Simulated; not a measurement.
# Effective band structure of TiNb7Al24 (Ti on 12 % of the Nb sites, one arrangement)

Wanted: the spectral function A(k,E) of TiNb7Al24 (Ti on 12 % of the Nb sites, one arrangement) along the parent's path.

Method: DFT, PBE, plane-wave PAW, default files, scalar-relativistic, in the first sound run; inputs show where later runs differ.

The structure was built from a prototype and need not be the compound's stable phase.

## 1. Starting point

Symmetry: P4/mmm, No. 123, tetragonal system. The conventional cell has a = 7.665 Å, b = 7.665 Å, c = 8.582 Å, α = 90.00°, β = 90.00°, γ = 90.00°. Nearest to Ti lie 12 Al at 2.71 to 2.88 Å. Nearest to Nb lie 12 Al at 2.71 to 2.88 Å. Nearest to Al lie 8 Al at 2.71 to 2.88 Å and 3 Nb at 2.88 Å and 1 Ti at 2.88 Å. Nearest to Al lie 8 Al at 2.71 to 2.88 Å and 4 Nb at 2.88 Å. It derives from NbAl3. How the cell was made: substitutional alloy; site: Nb; solute: Ti; fraction 0.125; sites picked by the rule 'clustered', which a small cell need not show; lattice typed at the start. Farther neighbours are not listed.

## 2. Relaxing the atoms

Atoms near a foreign or missing neighbour move off the ideal sites, so they are relaxed first.

input.yaml reads:

```yaml
crystal:
  lattice:
    - [7.6649936151, 0.0, 0.0]
    - [0.0, 7.6649936151, 0.0]
    - [0.0, 0.0, 8.5819553176]
  atoms:
    - { symbol: Ti, position: [0.0, 0.0, 0.0] }
    - { symbol: Nb, position: [0.5, 0.0, 0.0] }
    - { symbol: Nb, position: [0.0, 0.5, 0.0] }
    - { symbol: Nb, position: [0.25, 0.25, 0.5] }
    - { symbol: Nb, position: [0.5, 0.5, 0.0] }
    - { symbol: Nb, position: [0.75, 0.25, 0.5] }
    - { symbol: Nb, position: [0.25, 0.75, 0.5] }
    - { symbol: Nb, position: [0.75, 0.75, 0.5] }
    - { symbol: Al, position: [0.25, 0.0, 0.25] }
    - { symbol: Al, position: [0.75, 0.0, 0.25] }
    - { symbol: Al, position: [0.25, 0.5, 0.25] }
    - { symbol: Al, position: [0.5, 0.25, 0.75] }
    - { symbol: Al, position: [0.75, 0.5, 0.25] }
    - { symbol: Al, position: [0.0, 0.25, 0.75] }
    - { symbol: Al, position: [0.5, 0.75, 0.75] }
    - { symbol: Al, position: [0.0, 0.75, 0.75] }
    - { symbol: Al, position: [0.0, 0.25, 0.25] }
    - { symbol: Al, position: [0.5, 0.25, 0.25] }
    - { symbol: Al, position: [0.0, 0.75, 0.25] }
    - { symbol: Al, position: [0.25, 0.5, 0.75] }
    - { symbol: Al, position: [0.5, 0.75, 0.25] }
    - { symbol: Al, position: [0.75, 0.5, 0.75] }
    - { symbol: Al, position: [0.25, 0.0, 0.75] }
    - { symbol: Al, position: [0.75, 0.0, 0.75] }
    - { symbol: Al, position: [0.0, 0.0, 0.5] }
    - { symbol: Al, position: [0.5, 0.0, 0.5] }
    - { symbol: Al, position: [0.0, 0.5, 0.5] }
    - { symbol: Al, position: [0.25, 0.25, 0.0] }
    - { symbol: Al, position: [0.5, 0.5, 0.5] }
    - { symbol: Al, position: [0.75, 0.25, 0.0] }
    - { symbol: Al, position: [0.25, 0.75, 0.0] }
    - { symbol: Al, position: [0.75, 0.75, 0.0] }
kpoints:
  mp_grid: { grid: [4, 4, 4] }
scf:
  occupations: { method: fermi_dirac, width: 0.05 }
  n_extra_bands: 32
hamiltonian:
  xc: pbe
  pseudopotentials: { kind: paw }
output:
  forces: true
relax:
  f_tol: 0.04
  max_steps: 40
```

On the command line:

```console
$ dft run input.yaml --threads 8 --pin off --max-ram 12288MiB --backend cpu --events-out ev --progress --plain --runs-dir out
```

Numbers of over 12 decimals in the logs are rounded to 6 here.

The program printed:

```text
scf.n_extra_bands = 32 over 88 filled bands (N_el = 175.0): the run solves 120 bands
Engine: dft, aarch64-unknown-linux-gnu
Pseudopotentials: kind: paw
Pseudopotential: Ti, paw, valence charge 12, recommended cutoff 420 eV (normal), Ti.paw
Pseudopotential: Nb, paw, valence charge 13, recommended cutoff 420 eV (normal), Nb.paw
Pseudopotential: Al, paw, valence charge 3, recommended cutoff 420 eV (normal), Al.paw
Functional definition: PBE
  parameter kappa = 0.804
  parameter beta = 0.066725
  exchange = pbe_x(kappa = kappa, mu = beta*pi^2/3)
  correlation = pbe_c(beta = beta)
Crystal: 32 atoms, lattice volume = 504.208 Å³
Basis set: ecut = 420 eV, 9785 PW (Γ), exchange–correlation on 108×108×120 points (8 copies of the dense FFT grid, shifted against one another)
Bands: 120, of which v1, the nominal top of the filled ones, is band 88 counted from 1 (87 counted from 0)
Symmetry: 16 space group operations
Space group: P4/mmm (ITA 123), of the structure as read, at distance tolerance 8.0e-5 Å
k-points: 18 of 64
Non-local potential: Ti, projectors of the file, l = 0: 3, l = 1: 2, l = 2: 3, l = 3: 1
Non-local potential: Nb, projectors of the file, l = 0: 3, l = 1: 2, l = 2: 2, l = 3: 1
Non-local potential: Al, projectors of the file, l = 0: 2, l = 1: 2, l = 2: 1
PAW form: soft (Blöchl's): semilocal exchange-correlation on the pseudo side does not see the compensation charge
PAW one-centre angular grid: Ti, 590 points (default); XC on 64 Gauss nodes
PAW one-centre angular grid: Nb, 590 points (default); XC on 64 Gauss nodes
PAW one-centre angular grid: Al, 110 points (default); XC on 64 Gauss nodes
Initial density: superposition of atomic densities (neutral atoms: chi_scale 0, normalization atom), corrected by the library's trained network
Initial wavefunctions: pseudopotential atomic-orbital guess
Functional: x = pbe(κ = 0.804, μ = 0.219515), c = pbe(β = 0.066725)
SCF iter   1: F=—  HF=-47279.098394 eV  |F-HF|=—  |Δ(HF+E_count)|=         —  Δρ=3.69e-3  dr2=1.82e-1  ethr=1.77e-3  ⟨swp⟩=6.8  Hψ=9919  notcnv=0  defer=29
preconditioner: auto → Kerker (q_TF=auto, 2.287 Å⁻¹)  [metal: Δε(μ)=0.011 eV  Ē_g=5.830 eV  σ=0.050 eV  W_gap=0.06  n_scr=90 (ndim 8)  ℏωp=17.4 eV  f_vac=0.000  D(μ)=7.10/eV (n_scr^D=28)]
SCF iter   2: F=—  HF=-47279.091781 eV  |F-HF|=—  |Δ(HF+E_count)|=   6.61e-3  Δρ=1.90e-3  dr2=5.31e-2  ethr=1.04e-4  ⟨swp⟩=1.2  Hψ=2492  notcnv=0  defer=73
SCF iter   3: F=—  HF=-47279.087531 eV  |F-HF|=—  |Δ(HF+E_count)|=   4.25e-3  Δρ=2.65e-4  dr2=9.45e-4  ethr=3.03e-5  ⟨swp⟩=2.0  Hψ=2086  notcnv=0  defer=73
SCF iter   4: F=—  HF=-47279.087985 eV  |F-HF|=—  |Δ(HF+E_count)|=   4.54e-4  Δρ=8.50e-5  dr2=8.81e-5  ethr=5.40e-7  ⟨swp⟩=2.0  Hψ=2636  notcnv=0  defer=73
iter 5 did not close the SCF: its close was put off for the readings that it lacked (scf_convergence_deferred on its scf_iter line)
SCF iter   5: F=-47279.087964 eV  HF=-47279.087966 eV  |F-HF|=1.42e-6  |Δ(HF+E_count)|=   1.96e-5  Δρ=1.68e-5  dr2=2.12e-6  ethr=5.04e-8  ⟨swp⟩=2.0  Hψ=2846  notcnv=0  defer=83
SCF iter   6: F=-47279.087965 eV  HF=-47279.087965 eV  |F-HF|=1.46e-7  |Δ(HF+E_count)|=   1.69e-7  Δρ=2.90e-6  dr2=1.73e-7  ethr=1.21e-9  ⟨swp⟩=1.0  Hψ=4806  notcnv=0
SCF 1 converged in 6 iterations: F = -47279.087965 eV  dr2 = 1.73e-7
  greatest PAW one-centre occupation: 0.999 electrons in one spin orbital (limit 2), on the Ti atom at site 0 (counted from 0), in its partial waves of l = 0
relax step   1: F+E_penalty+E_count = -47279.08796528 eV  Δ(F+E_penalty+E_count) = +0.000e0 eV  max|allowed force component| = 1.412e-1 eV/Å  Δτ_max = 0.0000 Å  (6 SCF iters, dr2 threshold 4.00e-5 eV, accepted)
Initial density: handed on by an earlier stage of this run
Initial wavefunctions: those handed on with the density
iter 1 solved again at ethr=1.24e-4 eV; its pass at ethr=3.10e-3 eV (dr2=2.16e-1 eV) is discarded
SCF iter   1: F=—  HF=-47279.106814 eV  |F-HF|=—  |Δ(HF+E_count)|=         —  Δρ=3.23e-3  dr2=2.19e-1  ethr=1.24e-4  ⟨swp⟩=1.0  Hψ=5427  notcnv=0  defer=303
preconditioner: auto → Kerker (q_TF=auto, 2.287 Å⁻¹)  [metal: Δε(μ)=0.039 eV  Ē_g=5.837 eV  σ=0.050 eV  W_gap=0.19  n_scr=90 (ndim 8)  ℏωp=17.4 eV  f_vac=0.000  D(μ)=7.19/eV (n_scr^D=28)]
SCF iter   2: F=—  HF=-47279.096419 eV  |F-HF|=—  |Δ(HF+E_count)|=   1.04e-2  Δρ=1.68e-3  dr2=6.76e-2  ethr=1.24e-4  ⟨swp⟩=1.4  Hψ=1874  notcnv=0  defer=303
SCF iter   3: F=—  HF=-47279.091597 eV  |F-HF|=—  |Δ(HF+E_count)|=   4.82e-3  Δρ=1.67e-4  dr2=4.60e-4  ethr=3.86e-5  ⟨swp⟩=2.1  Hψ=2044  notcnv=0  defer=303
SCF iter   4: F=—  HF=-47279.091582 eV  |F-HF|=—  |Δ(HF+E_count)|=   1.46e-5  Δρ=3.71e-5  dr2=2.28e-5  ethr=2.63e-7  ⟨swp⟩=2.1  Hψ=2733  notcnv=0  defer=297
SCF iter   5: F=—  HF=-47279.092230 eV  |F-HF|=—  |Δ(HF+E_count)|=   6.48e-4  Δρ=1.08e-5  dr2=2.19e-6  ethr=1.30e-8  ⟨swp⟩=2.1  Hψ=2854  notcnv=0  defer=297
SCF iter   6: F=-47279.092229 eV  HF=-47279.092229 eV  |F-HF|=8.08e-8  |Δ(HF+E_count)|=   3.35e-7  Δρ=2.39e-6  dr2=9.55e-8  ethr=5.71e-11  ⟨swp⟩=2.9  Hψ=6973  notcnv=0
SCF 2 converged in 6 iterations: F = -47279.092229 eV  dr2 = 9.55e-8
relax step   2: F+E_penalty+E_count = -47279.09222941 eV  Δ(F+E_penalty+E_count) = -4.264e-3 eV  max|allowed force component| = 9.439e-2 eV/Å  Δτ_max = 0.0291 Å  (6 SCF iters, accepted)
SCF iter   1: F=—  HF=-47279.101667 eV  |F-HF|=—  |Δ(HF+E_count)|=         —  Δρ=1.37e-3  dr2=4.10e-2  ethr=2.57e-4  ⟨swp⟩=2.1  Hψ=2967  notcnv=0  defer=298
preconditioner: auto → Kerker (q_TF=auto, 2.287 Å⁻¹)  [metal: Δε(μ)=0.012 eV  Ē_g=5.843 eV  σ=0.050 eV  W_gap=0.06  n_scr=90 (ndim 8)  ℏωp=17.4 eV  f_vac=0.000  D(μ)=7.05/eV (n_scr^D=28)]
SCF iter   2: F=—  HF=-47279.099962 eV  |F-HF|=—  |Δ(HF+E_count)|=   1.70e-3  Δρ=7.10e-4  dr2=1.26e-2  ethr=2.35e-5  ⟨swp⟩=1.1  Hψ=2488  notcnv=0  defer=294
SCF iter   3: F=—  HF=-47279.099039 eV  |F-HF|=—  |Δ(HF+E_count)|=   9.24e-4  Δρ=7.75e-5  dr2=1.05e-4  ethr=7.22e-6  ⟨swp⟩=2.0  Hψ=2040  notcnv=0  defer=294
SCF iter   4: F=—  HF=-47279.099024 eV  |F-HF|=—  |Δ(HF+E_count)|=   1.50e-5  Δρ=1.38e-5  dr2=4.85e-6  ethr=5.98e-8  ⟨swp⟩=2.1  Hψ=2662  notcnv=0  defer=294
SCF iter   5: F=—  HF=-47279.099698 eV  |F-HF|=—  |Δ(HF+E_count)|=   6.74e-4  Δρ=4.29e-6  dr2=2.42e-7  ethr=2.77e-9  ⟨swp⟩=2.0  Hψ=2897  notcnv=0  defer=294
SCF iter   6: F=-47279.099698 eV  HF=-47279.099698 eV  |F-HF|=5.61e-9  |Δ(HF+E_count)|=   1.90e-8  Δρ=8.30e-7  dr2=7.65e-9  ethr=5.71e-11  ⟨swp⟩=3.1  Hψ=5423  notcnv=0
SCF 3 converged in 6 iterations: F = -47279.099698 eV  dr2 = 7.65e-9
relax step   3: F+E_penalty+E_count = -47279.09969806 eV  Δ(F+E_penalty+E_count) = -7.469e-3 eV  max|allowed force component| = 2.969e-3 eV/Å  Δτ_max = 0.0108 Å  (6 SCF iters, accepted)
SCF converged after 6 iterations
Free energy (F): -47279.099698 eV
Harris-Foulkes:  -47279.099698 eV  (|F-HF|=5.61e-9)
Internal energy: -47279.041199 eV  (E = F + TS)
E sigma→0 (E₀):  -47279.070448 eV
Entropy (-TS):   -0.058499 eV (-1.828 meV/atom)
Fermi energy:    11.128359 eV
--- Per-component energies (eV) ---
  E_band       = -816.060142
  E_kinetic    = 3611.273069
  E_local      = -8984.817262  (includes V_loc(G=0)·N_el)
  E_nonlocal   = 1102.974213
  E_hartree    = 3399.353139
  E_xc         = -2294.220030
  E_vxc        = -2326.771339  (∫ρ·V_xc dr)
  E_paw        = -33785.008693  (= ΣΔE_a)
  E_vpaw       = -1017.424709  (= ΣTr[D̂ρ^β])
  E_aug_tail   = 0.000119  (compensation charges beyond the density's cutoff)
  E_ewald      = -10328.595754
  E_smearing   = -0.058499  (= −TS)
  E_closure    = -0.000000  (closes the sum)
  Σ components = -47279.099698   (vs F -47279.099698, Δ=0.00e0)
--- Forces (eV/Å), atoms counted from 1 ---
  atom   1  Ti     0.00000000    -0.00000000    -0.00000000
  atom   2  Nb    -0.00000000    -0.00000000    -0.00000000
  atom   3  Nb     0.00000000    -0.00000000    -0.00000000
  atom   4  Nb     0.00231265     0.00231265     0.00000000
  atom   5  Nb    -0.00000000    -0.00000000    -0.00000000
  atom   6  Nb    -0.00231265     0.00231265     0.00000000
  atom   7  Nb     0.00231265    -0.00231265    -0.00000000
  atom   8  Nb    -0.00231265    -0.00231265     0.00000000
  atom   9  Al    -0.00207595    -0.00000000     0.00138219
  atom  10  Al     0.00207595     0.00000000     0.00138219
  atom  11  Al     0.00236967     0.00000000    -0.00296929
  atom  12  Al     0.00000000     0.00236967     0.00296929
  atom  13  Al    -0.00236967     0.00000000    -0.00296929
  atom  14  Al     0.00000000    -0.00207595    -0.00138219
  atom  15  Al     0.00000000    -0.00236967     0.00296929
  atom  16  Al     0.00000000     0.00207595    -0.00138219
  atom  17  Al    -0.00000000    -0.00207595     0.00138219
  atom  18  Al    -0.00000000     0.00236967    -0.00296929
  atom  19  Al    -0.00000000     0.00207595     0.00138219
  atom  20  Al     0.00236967     0.00000000     0.00296929
  atom  21  Al    -0.00000000    -0.00236967    -0.00296929
  atom  22  Al    -0.00236967     0.00000000     0.00296929
  atom  23  Al    -0.00207595    -0.00000000    -0.00138219
  atom  24  Al     0.00207595     0.00000000    -0.00138219
  atom  25  Al     0.00000000    -0.00000000    -0.00000000
  atom  26  Al     0.00000000     0.00000000     0.00000000
  atom  27  Al     0.00000000    -0.00000000    -0.00000000
  atom  28  Al     0.00227508     0.00227508    -0.00000000
  atom  29  Al     0.00000000     0.00000000     0.00000000
  atom  30  Al    -0.00227508     0.00227508     0.00000000
  atom  31  Al     0.00227508    -0.00227508    -0.00000000
  atom  32  Al    -0.00227508    -0.00227508     0.00000000
  max |Σ_I F_I| component: 1.39e-17 eV/Å
--- Relaxed structure (3 steps of the walk, 3 accepted, 0 SCFs on fresh bases) ---
  F+E_penalty+E_count = -47279.09969806 eV   max|allowed force component| = 2.969e-3 eV/Å
  atoms:
    - { symbol: Ti, position: [0, 0, 0] }
    - { symbol: Nb, position: [0.500000, 0, 0] }
    - { symbol: Nb, position: [0, 0.500000, 0] }
    - { symbol: Nb, position: [0.250065, 0.250065, 0.5] }
    - { symbol: Nb, position: [0.500000, 0.500000, 0] }
    - { symbol: Nb, position: [0.749935, 0.250065, 0.5] }
    - { symbol: Nb, position: [0.250065, 0.749935, 0.5] }
    - { symbol: Nb, position: [0.749935, 0.749935, 0.5] }
    - { symbol: Al, position: [0.249416, 0, 0.248999] }
    - { symbol: Al, position: [0.750584, 0, 0.248999] }
    - { symbol: Al, position: [0.250051, 0.500000, 0.249538] }
    - { symbol: Al, position: [0.500000, 0.250051, 0.750462] }
    - { symbol: Al, position: [0.749949, 0.500000, 0.249538] }
    - { symbol: Al, position: [0, 0.249416, 0.751001] }
    - { symbol: Al, position: [0.500000, 0.749949, 0.750462] }
    - { symbol: Al, position: [0, 0.750584, 0.751001] }
    - { symbol: Al, position: [0, 0.249416, 0.248999] }
    - { symbol: Al, position: [0.500000, 0.250051, 0.249538] }
    - { symbol: Al, position: [0, 0.750584, 0.248999] }
    - { symbol: Al, position: [0.250051, 0.500000, 0.750462] }
    - { symbol: Al, position: [0.500000, 0.749949, 0.249538] }
    - { symbol: Al, position: [0.749949, 0.500000, 0.750462] }
    - { symbol: Al, position: [0.249416, 0, 0.751001] }
    - { symbol: Al, position: [0.750584, 0, 0.751001] }
    - { symbol: Al, position: [0, 0, 0.5] }
    - { symbol: Al, position: [0.500000, 0, 0.5] }
    - { symbol: Al, position: [0, 0.500000, 0.5] }
    - { symbol: Al, position: [0.248308, 0.248308, 0] }
    - { symbol: Al, position: [0.500000, 0.500000, 0.5] }
    - { symbol: Al, position: [0.751692, 0.248308, 0] }
    - { symbol: Al, position: [0.248308, 0.751692, 0] }
    - { symbol: Al, position: [0.751692, 0.751692, 0] }
```

Elapsed: 41 s, on 8 threads of Arm Neoverse N1, shared host; peak memory 3.4 GiB.

Step by step:

```csv
step,energy less that of the first step (eV),largest force component (eV/Å)
1,0.0000,0.1412
2,-0.0043,0.0944
3,-0.0117,0.0030
```

The run keeps the 16 symmetry operations that it works with, so distortions that break them were not tested.

The atoms that moved most (Å):

```csv
atom,dx,dy,dz,length
Al28,-0.013,-0.013,0.000,0.018
Al30,0.013,-0.013,0.000,0.018
Al31,-0.013,0.013,0.000,0.018
Al32,0.013,0.013,0.000,0.018
Al14,0.000,-0.004,0.009,0.010
Al23,-0.004,0.000,0.009,0.010
Al24,0.004,0.000,0.009,0.010
Al16,0.000,0.004,0.009,0.010
```

Numbers from this step:

| Item | Value |
| --- | --- |
| free energy | -47279.0997 eV |
| energy at zero smearing | -47279.0704 eV |
| smearing term TS | 0.05850 eV |
| Fermi energy | 11.13 eV |
| symmetry operations | 16 |

The relaxation ends 0.4 meV an atom lower, with a largest force component of 0.0030 eV/Å.

(Part 1 of 4 ends here.)

[Logs are printed without paths, hosts, clocks, repeated set-up lines and the standing remarks that a program may print on its own settings, such as how far it seeks lower states.]

[Hosts, paths, dates, database ids (printed as entryN), source tags and the programs' standing remarks are cut or masked in the printed files.]

[Maps of the electrostatic potential energy from the program leave out the sawtooth potential of an applied field or a dipole correction, so their vacuum need not be flat; work functions include it.]
